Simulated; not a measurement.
# ZnO (P6_3mc): V_O, q = 0, part 2 of 2

Aim: the structure, spin and electronic states of V_O in ZnO (P6_3mc) with charge 0. The model is a cell of 32 host atoms with 1 O taken out.

Plane-wave PAW DFT, r2SCAN; relaxation and single points of a defect supercell.

So far: Starting point; Relaxing the atoms, r2SCAN.

### Step 3. Single point

Level of this step: plane-wave PAW DFT, r2SCAN; single point of a neutral defect supercell on the structure relaxed with r2SCAN; PAW set soft_1.

Defect states can disperse in a cell of this size, so the energy is taken again at a 2×2×2 shifted mesh, on the relaxed structure. This run also reports how far each state near the gap is spread.

The sampling is now a 2×2×2 shifted mesh.

q0.point/input.yaml reads:

```yaml
crystal:
  checkpoint: "../q0.relax.run"
  host: checkpoint
basis:
  ecutwfc: 500
  xc_grid: 2
hamiltonian:
  xc: r2scan
  pseudopotentials: { kind: paw, paw: { folder: soft_1 } }
kpoints:
  mp_grid: { grid: [2, 2, 2], shift: [0.5, 0.5, 0.5] }
scf:
  occupations: { method: fermi_dirac, width: 0.01 }
  max_iter: 60
output:
  forces: true
  eigenvalues: true
  charged_corrections:
    epsilon: [5.3, 5.3, 5.34]
    static_epsilon: [10.07, 10.07, 10.93]
    defect_position: [0.333333, 0.666667, 0.439946]
  eigenstates: { localisation: true }
  populations: true
  band_densities: [{ bands: [v1, v1] }, { bands: [c1, c1] }]
  write_density: true
  write_potential: true
  volumetric_format: npy
  elf: true
checkpoint:
  read: "../q0.relax.run"
  write: "../q0.point.run"
  compress: false
  write_wavefunctions: false
  write_every: 100000
```

Started as:

```sh
> dft run input.yaml --threads 4 --pin off --max-ram 7536MiB --backend cpu --events-out ev --progress --plain --runs-dir out
```

Numbers of over 12 decimals in the logs are rounded to 6 here.

Log:

```text
[...]
crystal.checkpoint: the structure is that of <dir>, a `relax` run, at its step 6: its result, under r2scan at a charge of 0 e; 31 atoms read, 0 with a starting moment; crystal.structure_sha256 for this input is
[...]
Crystal: 31 atoms, lattice volume = 377.888 Å³
Basis set: ecut = 500 eV, 9573 PW (Γ), exchange–correlation on 96×96×160 points (8 copies of the dense FFT grid, shifted against one another)
Bands: 172, of which v1, the nominal top of the filled ones, is band 141 counted from 1 (140 counted from 0)
Symmetry: 1 space group operations
[...]
k-points: 4 of 8 (time reversal used)
[...]
SCF iter   9: F=-61748.763346 eV  HF=-61748.763346 eV  |F-HF|=7.17e-8  |Δ(HF+E_count)|=   6.68e-9  Δρ=5.21e-6  dr2=7.24e-8  dr2_τ=5.45e-9  ethr=3.55e-11  ⟨swp⟩=9.8  Hψ=4752  notcnv=0
SCF 1 converged in 9 iterations: F = -61748.763346 eV  dr2 = 7.24e-8
[...]
SCF converged after 9 iterations
Free energy (F): -61748.763346 eV
[...]
Internal energy: -61748.763346 eV  (E = F + TS)
E sigma→0 (E₀):  -61748.763346 eV
Fermi energy:    8.167534 eV
[...]
--- Forces (eV/Å), atoms counted from 1 ---
  atom   1  Zn    -0.06363333     0.04256405     0.02978739
  atom   2  Zn     0.06767797    -0.02583536     0.04702684
  [... 1 atom left out ...]
  atom   4  O      0.00923978    -0.02927326    -0.03174584
  [... 1 atom left out ...]
  atom   6  Zn     0.01775530    -0.09581004     0.03178788
  [... 1 atom left out ...]
  atom   8  O      0.05452097    -0.02516935    -0.04827457
  atom   9  Zn    -0.03821878     0.02004539    -0.10762826
  [... 1 atom left out ...]
  atom  11  O      0.04467344    -0.04724693     0.05556618
  [... 1 atom left out ...]
  atom  13  Zn    -0.04556233     0.02822139     0.12525418
  [... 1 atom left out ...]
  atom  15  O      0.06817503    -0.01468981    -0.09910933
  [... 11 atoms left out ...]
  atom  27  O      0.03084710     0.03688936    -0.03975146
  [... 1 atom left out ...]
  atom  29  Zn     0.06888346     0.03396228     0.02298970
  [... 1 atom left out ...]
  atom  31  O      0.04757905    -0.05133747    -0.04248339
  max |Σ_I F_I| component: 7.61e-3 eV/Å
--- Band table (eV) ---
[...]
[... further k-points left out ...]
--- Löwdin populations: 31 sites ---
  site symbol       q [e]
     0     Zn     10.5253
     1     Zn     10.5225
  [... 1 atom left out ...]
     3      O      7.3161
  [... 1 atom left out ...]
     5     Zn     10.7574
  [... 1 atom left out ...]
     7      O      7.3178
     8     Zn     10.8072
  [... 1 atom left out ...]
    10      O      7.3161
  [... 1 atom left out ...]
    12     Zn     10.7548
  [... 1 atom left out ...]
    14      O      7.3178
  [... 11 atoms left out ...]
    26      O      7.3160
  [... 1 atom left out ...]
    28     Zn     10.7502
  [... 1 atom left out ...]
    30      O      7.3177
  spilling = 0.010265 (of n_electrons = 282.000000)
--- Band densities, each state counted as filled ---
  window                                       electrons  max residual (eV)  cut levels
  bands: [v1, v1]                               2.000000             2.6e-9           0
  bands: [c1, c1]                               2.000000             2.2e-4           0
```

The job ended after 34 s (4 threads of Arm Neoverse V1, shared host; peak memory 1.9 GiB).

The column dr2 measures how far the density is from self-consistency, as an energy; F and HF (Harris–Foulkes) agree once it is small.

Under r2SCAN at a 2×2×2 shifted mesh the largest force component on this structure is 0.13 eV/Å, so it isn't at rest in these settings.

From eigenstates.tsv, first k-point; energies on the run's zero. The participation number counts the atoms that a state is spread over, of 31; bands count from 0.

```csv
spin,band,energy (eV),occupation,participation,largest share on,share
both,135,5.874,2.00,23.2,O14,0.08
both,136,5.887,2.00,20.2,O11,0.09
both,137,5.966,2.00,22.4,O19,0.08
both,138,6.179,2.00,23.2,O18,0.08
both,139,6.230,2.00,22.2,O22,0.08
both,140,6.948,2.00,11.9,Zn9,0.14
both,141,9.784,0.00,15.6,Zn29,0.15
both,142,10.453,0.00,23.0,Zn9,0.09
both,143,10.547,0.00,12.6,Zn13,0.18
both,144,11.305,0.00,20.9,Zn9,0.11
both,145,11.857,0.00,24.3,Zn28,0.07
```

Under r2SCAN at the first k-point of a 2×2×2 shifted mesh, the highest filled state is spread over 12 of 31 atoms, and the lowest empty one, 2.84 eV above it, is spread over 16 of 31 atoms.

Löwdin populations of the atoms near the centre, and their excess over far atoms of the same element, which can also hold differences between inequivalent host sites (the log counts sites from 0):

```csv
atom,distance from the centre (Å),electrons,excess
Zn9,1.70,10.807,0.284
Zn13,1.81,10.755,0.232
Zn6,1.81,10.757,0.234
Zn29,1.83,10.750,0.227
O8,3.14,7.318,0.003
O27,3.14,7.316,0.002
O15,3.14,7.318,0.003
O4,3.14,7.316,0.002
```

Smooth density of the highest filled band in the ac plane at fractional y = 0.667, through the centre, with atoms of Zn and O within 0.45 Å of it.

Ten steps, logarithmic in the rise over the least value, from '0' (0.00 Å⁻³) to '9' (0.14 Å⁻³), each cell a mean:
```
000036751000137752
000036741000147852
000025641000136642
000012220000012210
000002310000002310
000015741000026851
011114631100016740
012111211111002310
011000100011000000
001233332210000000
134556665542100000
246677777654233232
356788887764368885
356788888764479996
246788887653245453
134676666542111111
012458965410002310
000237962110015640
012104631121014530
001112321111001100
110000100011100000
110000000011000000
010001100000001110
000013430000024431
```
Columns run along a (6.5 Å), rows up along c (10.4 Å). Atoms in or near the plane, at fractional coordinates: Zn at (0.33, 0.28), Zn at (0.34, 0.75), O at (0.33, 0.94), Zn at (0.84, 0.25), O at (0.84, 0.44), Zn at (0.84, 0.75), O at (0.83, 0.94).

Smooth density of the lowest empty band in the ac plane at fractional y = 0.667, through the centre, with atoms of Zn and O within 0.45 Å of it.

Ten steps, logarithmic in the rise over the least value, from '_' (0.001 Å⁻³) to '@' (0.080 Å⁻³), each cell a mean:
```
::----..==####**::::----..==##%%**::
..::::..++%%@@##--..::::__++%%@@##::
::--::..::++++==..::::::..::==++==..
------::..____..::--------::....::::
----------::::::--------==--::::--==
::....::::--++::--::::::----==++----
..____..::::--::::..__..::::----::::
______..::::::::..______..::::::::..
..__....::------::..____..::::::::..
::::----------------::::::::::::::::
----============++++==--::..____..::
--====++++++++++++++++==::..--==--..
::--==++++++++++****++==..++%%@@##--
..--==++++++++++****++==..**@@@@%%==
..--==++++++++++++++++--..--****++..
::--==++++++++++++++==--::::........
------====**%%++====--------::..::--
::::::--::##%%++----::::--::==++::--
..__..::::--==--::..__....::--==::::
..____..::------..____....--------::
..____..::::::::......::::--====--::
--::::::::::::::::------------------
--==----::......::--====----::..::--
--==--::________..--====::__..::....
```
Columns run along a (6.5 Å), rows up along c (10.4 Å). Atoms in or near the plane, at fractional coordinates: Zn at (0.33, 0.28), Zn at (0.34, 0.75), O at (0.33, 0.94), Zn at (0.84, 0.25), O at (0.84, 0.44), Zn at (0.84, 0.75), O at (0.83, 0.94).

Valence density in the ac plane at fractional y = 0.667, through the centre, with atoms of Zn and O within 0.45 Å of it. It is the smooth field of the valence electrons, not physical close to the nuclei.

Values in e/Å³, 13 rows by 16 columns, each cell a mean:
```
 0  0  0  1  3  6  4  1  0  0  0  1  3  6  4  1
 0  0  0  0  1  2  1  0  0  0  0  0  1  2  1  0
 0  0  0  0  3  9  4  0  0  0  0  0  2  8  3  0
 0  0  0  1  5 18  8  1  0  0  0  1  5 20  8  1
 0  0  0  0  0  0  0  0  0  0  0  0  0  0  0  0
 0  0  0  0  0  0  0  0  0  0  0  0  0  0  0  0
 0  0  0  0  0  0  0  0  0  0  0  0  2  3  2  1
 0  0  0  0  0  0  0  0  0  0  0  1  3  5  3  1
 0  0  0  0  2  5  2  0  0  0  0  0  1  1  1  0
 0  0  0  1  6 22  9  1  0  0  0  1  5 24  9  1
 0  0  0  0  0  1  0  0  0  0  0  0  1  3  2  0
 0  0  0  0  0  0  0  0  0  0  0  0  0  0  0  0
 0  0  0  0  0  1  0  0  0  0  0  0  0  1  0  0
```
Columns run along a (6.5 Å), rows up along c (10.4 Å). Atoms in or near the plane, at fractional coordinates: Zn at (0.33, 0.28), Zn at (0.34, 0.75), O at (0.33, 0.94), Zn at (0.84, 0.25), O at (0.84, 0.44), Zn at (0.84, 0.75), O at (0.83, 0.94).

From the caveats of place-levels on the r2SCAN run of this state at a 2×2×2 shifted mesh, each cut to its opening words:

- charge 0: its displacements don't fall off away from the defect: farther atoms stand 0.037 Å off the host's places

### Step 4. Outcome

| Property | Result |
| --- | --- |
| charge | 0 |
| total moment | none, the run has no spin polarisation |
| energy gained in the first finished relaxation of this state as set up | 0.84 eV, from the randomly displaced start |
| largest displacement from the ideal sites | 0.29 Å |
| atoms nearest to the centre | Zn 1.70, Zn 1.81, Zn 1.81, Zn 1.83, O 3.14, O 3.14, O 3.14, O 3.14, O 3.15, O 3.15 Å |
| highest filled state at the first k-point | spread over 12 of 31 atoms |
| lowest empty state at the first k-point | 2.84 eV above it, spread over 16 of 31 atoms |

At charge 0 the cell relaxes by 0.84 eV from its start (a figure that depends in part on that start) in its first finished relaxation; after the last one (r2SCAN) atoms stand up to 0.29 Å from the ideal sites; at the first k-point the highest filled state is spread over 12 of 31 atoms and the lowest empty one lies 2.84 eV above it. place-levels (r2SCAN) holds charge 0 at 0 μB, and puts (+1/0) at 0.45 eV (no change of the lowest state) and (0/−1) at 1.52 eV (with band filling) above the valence top, with a gap of 1.23 eV. The energy fell by 0.843 eV from the randomly displaced start; against the sites as typed, Zn9 ends farthest off, by 0.29 Å, once the mean shift is taken out. Limits: the images are only 6.5 Å apart; r2SCAN makes the gap too small and tends to spread out bound carriers; force components of up to 0.13 eV/Å remain in a run at the final settings.

[Logs are printed without paths, hosts, clocks, repeated set-up lines and the standing remarks that a program may print on its own settings, such as how far it seeks lower states.]

[Hosts, paths, dates, database ids (printed as entryN), source tags and the programs' standing remarks are cut or masked in the printed files.]

[A defect's name tells the site on which it was built; relaxed atoms can leave that site.]

[For some hosts the program warned that the k-mesh of the response run may be too coarse for force constants and the static dielectric constant; such warnings are not shown here.]
